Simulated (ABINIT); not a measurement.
**Quasiparticle gap of Mg2Si (Fm-3m) in ABINIT**

How does a plane-wave GW calculation on Mg2Si (Fm-3m) run from the first input to the gap?

Program: ABINIT 10.8.3. Level of theory: LDA and many-body steps on it, plane waves. Results are calculated unless marked as measured.

## 1. Starting point

It takes space group Fm-3m (No. 225, cubic). Conventional cell: a = 6.350 Å, b = 6.350 Å, c = 6.350 Å, α = 90.00°, β = 90.00°, γ = 90.00°. Nearest to Mg lie 4 Si at 2.75 Å. Si has 8 Mg at 2.75 Å nearest. Farther neighbours are not listed.

The cell and positions come from the Crystallography Open Database and are kept as given unless a step says otherwise.

## 2. Ground state

This step: ABINIT 10.8.3; DFT, LDA, plane waves, norm-conserving pseudopotentials.

The ground-state density comes first.

Contents of run.abi:

```
acell 3*1.0 Angstrom
rprim 
  -0.000000000000 3.175000000000 3.175000000000
  3.175000000000 -0.000000000000 3.175000000000
  3.175000000000 3.175000000000 -0.000000000000
ntypat 2
znucl 12 14
natom 3
typat 1 1 2
xred 
  0.250000000000 0.250000000000 0.250000000000
  0.750000000000 0.750000000000 0.750000000000
  0.000000000000 0.000000000000 0.000000000000
pp_dirpath "pseudos"
pseudos "Mg.upf, Si.upf"
ecut 38
ngkpt 6 6 6
nshiftk 1
shiftk 0 0 0
kptopt 1
chksymbreak 0
nband 17
occopt 1
tolvrs 1e-10
nstep 60
prtwf 0
indata_prefix "in"
outdata_prefix "out"
tmpdata_prefix "tmp"
```

Started as:

```bash
OMP_NUM_THREADS=1 mpirun -n 4 abinit run.abi > log
```

Numbers of over 12 decimals in the logs are rounded to 6 here.

What it wrote:

```text
.Version 10.8.3 of ABINIT. v10.8.2 released Aug 2026.

 Symmetries : space group Fm -3 m (#225); Bravais cF (face-center cubic)
================================================================================
 Values of the parameters that define the memory need of the present run
     intxc =       0    ionmov =       0      iscf =       7    lmnmax =       6
     lnmax =       6     mgfft =      48  mpssoang =       3    mqgrid =    3001
     natom =       3  nloc_mem =       1    nspden =       1   nspinor =       1
    nsppol =       1      nsym =      48    n1xccc =    2501    ntypat =       2
    occopt =       1   xclevel =       1
-    mband =          17        mffmem =           1         mkmem =           4
       mpw =        4852          nfft =      110592          nkpt =          16
================================================================================
  Rough estimation (10% accuracy) of disk space for files :
================================================================================

--------------------------------------------------------------------------------
------------- Echo of variables that govern the present computation ------------
--------------------------------------------------------------------------------
 -outvars: echo values of preprocessed input variables --------
            acell      1.8897261259E+00  1.8897261259E+00  1.8897261259E+00 Bohr

      chksymbreak           0
             ecut      3.80000000E+01 Hartree
-          fftalg         312

              ixc       -1012
              kpt      0.00000000E+00  0.00000000E+00  0.00000000E+00
                       1.66666667E-01  0.00000000E+00  0.00000000E+00
                       3.33333333E-01  0.00000000E+00  0.00000000E+00
                       5.00000000E-01  0.00000000E+00  0.00000000E+00
                       1.66666667E-01  1.66666667E-01  0.00000000E+00
                       3.33333333E-01  1.66666667E-01  0.00000000E+00
                       5.00000000E-01  1.66666667E-01  0.00000000E+00
                      -3.33333333E-01  1.66666667E-01  0.00000000E+00
                      -1.66666667E-01  1.66666667E-01  0.00000000E+00
   [... 5 further rows ...]
                      -3.33333333E-01  3.33333333E-01  1.66666667E-01
                      -3.33333333E-01  5.00000000E-01  1.66666667E-01
         kptrlatt        6    0    0      0    6    0      0    0    6
          kptrlen      5.09106738E+01
P           mkmem           4
            natom           3
            nband          17
            ngfft          48      48      48
             nkpt          16
            nstep          60
             nsym          48
           ntypat           2
              occ      2.000000  2.000000  2.000000  2.000000  2.000000  2.000000
                       2.000000  2.000000  2.000000  2.000000  2.000000  2.000000
                       0.000000  0.000000  0.000000  0.000000  0.000000
            prtwf           0
            rprim     -0.0000000000E+00  3.1750000000E+00  3.1750000000E+00
[...]
spgroup         225

           tolvrs      1.00000000E-10

             xred      2.5000000000E-01  2.5000000000E-01  2.5000000000E-01
[...]
znucl       12.00000   14.00000

================================================================================

 chkinp: Checking input parameters for consistency.

================================================================================
== DATASET  1 ==================================================================
-   mpi_nproc: 4, omp_nthreads: 1 (-1 if OMP is not activated)

--- !DatasetInfo
iteration_state: {dtset: 1, }
dimensions: {natom: 3, nkpt: 16, mband: 17, nsppol: 1, nspinor: 1, nspden: 1, mpw: 4852, }
cutoff_energies: {ecut:  38.0, pawecutdg:  -1.0, }
electrons: {nelect:   2.40000000E+01, charge:   0.00000000E+00, occopt:   1.00000000E+00, tsmear:   1.00000000E-02, }

 Real(R)+Recip(G) space primitive vectors, cartesian coordinates (Bohr,Bohr^-1):
 R(1)=  0.0000000  5.9998804  5.9998804  G(1)= -0.0833350  0.0833350  0.0833350
 R(2)=  5.9998804  0.0000000  5.9998804  G(2)=  0.0833350 -0.0833350  0.0833350
 R(3)=  5.9998804  5.9998804  0.0000000  G(3)=  0.0833350  0.0833350 -0.0833350
 Unit cell volume ucvol=  4.3197418E+02 bohr^3
 Angles (23,13,12)=  6.00000000E+01  6.00000000E+01  6.00000000E+01 degrees

 getcut: wavevector=  0.0000  0.0000  0.0000  ngfft=  48  48  48
         ecut(hartree)=     38.000   => boxcut(ratio)=   2.03858

--- Pseudopotential description ------------------------------------------------
- Mg Generated using ONCVPSP code by D. R. Hamann
- 12.00000  10.00000  180309                  znucl, zion, pspdat
12 -1012 1 -1 1510                            pspcod,pspxc,lmax,lloc,mmax
     nproj     2     2     0
  pspatm : epsatm=    9.23542517
         --- l  ekb(1:nproj) -->
[...]
pspatm: atomic psp has been read  and splines computed

- Si Generated using ONCVPSP code by D. R. Hamann
- 14.00000   4.00000  180309                  znucl, zion, pspdat
12 -1012 2 -1 1510                            pspcod,pspxc,lmax,lloc,mmax
     nproj     2     2     2
  pspatm : epsatm=    6.67003958
         --- l  ekb(1:nproj) -->
[...]
pspatm: atomic psp has been read  and splines computed

   6.03381358E+02                                ecore*ucvol(ha*bohr**3)
--------------------------------------------------------------------------------

_setup2: Arith. and geom. avg. npw (full set) are    4834.755    4834.745

================================================================================

--- !BeginCycle
iteration_state: {dtset: 1, }
solver: {iscf: 7, nstep: 60, nline: 4, wfoptalg: 0, }
tolerances: {tolvrs: 1.00E-10, }

     iter   Etot(hartree)      deltaE(h)  residm     vres2
 ETOT  1  -122.74967293536    -1.227E+02 2.287E-01 2.368E+02
 ETOT  2  -122.83832511976    -8.865E-02 7.790E-03 2.607E+00
 ETOT  3  -122.83866906125    -3.439E-04 1.057E-03 7.985E-02
 ETOT  4  -122.83867795512    -8.894E-06 1.941E-04 1.214E-02
 ETOT  5  -122.83867930859    -1.353E-06 1.080E-04 8.765E-04
 ETOT  6  -122.83867938407    -7.548E-08 4.510E-05 1.527E-05
 ETOT  7  -122.83867938695    -2.882E-09 3.444E-05 2.852E-07
 ETOT  8  -122.83867938704    -8.606E-11 3.728E-05 1.236E-09
 ETOT  9  -122.83867938704    -7.532E-13 2.664E-05 1.435E-11

 At SCF step    9       vres2   =  1.44E-11 < tolvrs=  1.00E-10 =>converged.

 Cartesian components of stress tensor (hartree/bohr^3)
  sigma(1 1)=  9.82058093E-05  sigma(3 2)=  0.00000000E+00
  sigma(2 2)=  9.82058093E-05  sigma(3 1)=  0.00000000E+00
  sigma(3 3)=  9.82058093E-05  sigma(2 1)=  0.00000000E+00

--- !ResultsGS
iteration_state: {dtset: 1, }
comment   : Summary of ground state results
lattice_vectors:
- [ -0.0000000,   5.9998804,   5.9998804, ]
- [  5.9998804,  -0.0000000,   5.9998804, ]
- [  5.9998804,   5.9998804,  -0.0000000, ]
lattice_lengths: [   8.48511,    8.48511,    8.48511, ]
lattice_angles: [ 60.000,  60.000,  60.000, ] # degrees, (23, 13, 12)
lattice_volume:   4.3197418E+02
convergence: {deltae: -7.532E-13, res2:  1.435E-11, residm:  2.664E-05, diffor: null, }
etotal    :  -1.22838679E+02
entropy   :   0.00000000E+00
fermie    :   1.51242245E-01
cartesian_stress_tensor: # hartree/bohr^3
- [  9.82058093E-05,   0.00000000E+00,   0.00000000E+00, ]
- [  0.00000000E+00,   9.82058093E-05,   0.00000000E+00, ]
- [  0.00000000E+00,   0.00000000E+00,   9.82058093E-05, ]
pressure_GPa:  -2.8893E+00
xred      :
- [  2.5000E-01,   2.5000E-01,   2.5000E-01, Mg]
- [  7.5000E-01,   7.5000E-01,   7.5000E-01, Mg]
- [  0.0000E+00,   0.0000E+00,   0.0000E+00, Si]
cartesian_forces: # hartree/bohr
- [ -0.00000000E+00,  -0.00000000E+00,  -0.00000000E+00, ]
- [ -0.00000000E+00,  -0.00000000E+00,  -0.00000000E+00, ]
- [ -0.00000000E+00,  -0.00000000E+00,  -0.00000000E+00, ]
force_length_stats: {min:   0.00000000E+00, max:   0.00000000E+00, mean:   0.00000000E+00, }

 Integrated electronic density in atomic spheres:
 ------------------------------------------------
 Atom  Sphere_radius  Integrated_density
[...]
2        2.00000          8.30976711
    3        2.00000          1.75481209
================================================================================

 ----iterations are completed or convergence reached----

 Mean square residual over all n,k,spin=   13.321E-08; max=  26.641E-06
 reduced coordinates (array xred) for    3 atoms
       0.250000000000      0.250000000000      0.250000000000
       0.750000000000      0.750000000000      0.750000000000
       0.000000000000      0.000000000000      0.000000000000
 rms dE/dt=  0.0000E+00; max dE/dt=  0.0000E+00; dE/dt below (all hartree)
    1       0.000000000000      0.000000000000      0.000000000000
    2       0.000000000000      0.000000000000      0.000000000000
    3       0.000000000000      0.000000000000      0.000000000000

 cartesian coordinates (angstrom) at end:
    1      1.587500     1.587500     1.587500
    2      4.762500     4.762500     4.762500
    3      0.000000     0.000000     0.000000

 cartesian forces (hartree/bohr) at end:
    1     -0.000000    -0.000000    -0.000000
    2     -0.000000    -0.000000    -0.000000
    3     -0.000000    -0.000000    -0.000000
 frms,max,avg= 0.0000000E+00 0.0000000E+00   0.000E+00  0.000E+00  0.000E+00 h/b

 cartesian forces (eV/Angstrom) at end:
    1     -0.000000    -0.000000    -0.000000
    2     -0.000000    -0.000000    -0.000000
    3     -0.000000    -0.000000    -0.000000
 frms,max,avg= 0.0000000E+00 0.0000000E+00   0.000E+00  0.000E+00  0.000E+00 e/A
 length scales=  1.889726125908  1.889726125908  1.889726125908 bohr
              =  1.000000000000  1.000000000000  1.000000000000 angstroms
 prteigrs : about to open file out_EIG
 Fermi (or HOMO) energy (hartree) =   0.15124   Average Vxc (hartree)=  -0.33530
 Eigenvalues (hartree) for nkpt=  16  k points:
 kpt#   1, nband= 17, wtk=  0.00463, kpt=  0.0000  0.0000  0.0000 (reduced coord)
  -2.61725   -2.61713   -1.42045   -1.42045   -1.42045   -1.41991   -1.41991   -1.41991
  -0.18449    0.15124    0.15124    0.15124    0.21421    0.24327    0.24327    0.24327
   0.35997
 prteigrs : prtvol=0 or 1, do not print more k-points.

--- !EnergyTerms
iteration_state     : {dtset: 1, }
comment             : Components of total free energy in Hartree
kinetic             :  6.91342167961719E+01
hartree             :  4.60548493952143E+01
xc                  : -1.69258740825852E+01
Ewald energy        : -5.56922155105873E+01
psp_core            :  1.39679959885084E+00
local_psp           : -1.31123696833567E+02
non_local_psp       : -3.56827587505350E+01
total_energy        : -1.22838679387037E+02
total_energy_eV     : -3.34261075074689E+03
band_energy         : -2.73982894186019E+01

 Cartesian components of stress tensor (hartree/bohr^3)
  sigma(1 1)=  9.82058093E-05  sigma(3 2)=  0.00000000E+00
  sigma(2 2)=  9.82058093E-05  sigma(3 1)=  0.00000000E+00
  sigma(3 3)=  9.82058093E-05  sigma(2 1)=  0.00000000E+00

-Cartesian components of stress tensor (GPa)         [Pressure= -2.8893E+00 GPa]
- sigma(1 1)=  2.88931466E+00  sigma(3 2)=  0.00000000E+00
- sigma(2 2)=  2.88931466E+00  sigma(3 1)=  0.00000000E+00
- sigma(3 3)=  2.88931466E+00  sigma(2 1)=  0.00000000E+00

== END DATASET(S) ==============================================================
================================================================================

 -outvars: echo values of variables after computation  --------
           etotal     -1.2283867939E+02
            nband          17
             nkpt          16
          spgroup         225
 [... the other variables as echoed above ...]

 Calculation completed.
```

The job ended after 11 s (4 MPI ranks of Arm Neoverse V1, shared host; peak memory 0.34 GiB).

This step gave:

```yaml
total_energy: -3342.6108 eV
gap: 0.1581 eV
k_of_the_valence_top: 0, 0, 0
k_of_the_conduction_bottom: 0.5, 0.5, 0
least_direct_gap: 1.714 eV
pressure: -2.889 GPa
```

The gap is indirect, with the least direct gap 1.56 eV higher.

The cutoff was set for levels, not for stress, so the pressure can be off by some GPa.

[end of part 1 of 3]

[Paths, hosts, dates, memory and timing lines, banners, echoed tables and standing remarks are left out of the program output.]

[Logs are printed without paths, hosts, clocks, repeated set-up lines and the standing remarks that a program may print on its own settings, such as how far it seeks lower states.]

[Runs of the session that timed out or met a known fault of the program may be left out.]

[Hosts, paths, dates, database ids (printed as entryN), source tags and the programs' standing remarks are cut or masked in the printed files.]

[G0W0 gaps are taken among the corrected bands and points alone; a level outside them can change the order at an edge.]

[Where the unnamed code stands beside ABINIT at settings called matched, ABINIT's density can come from a denser mesh and the files from another edition; pairs whose starting gaps differed by over 0.03 eV were left out, so agreement reads better than it is.]
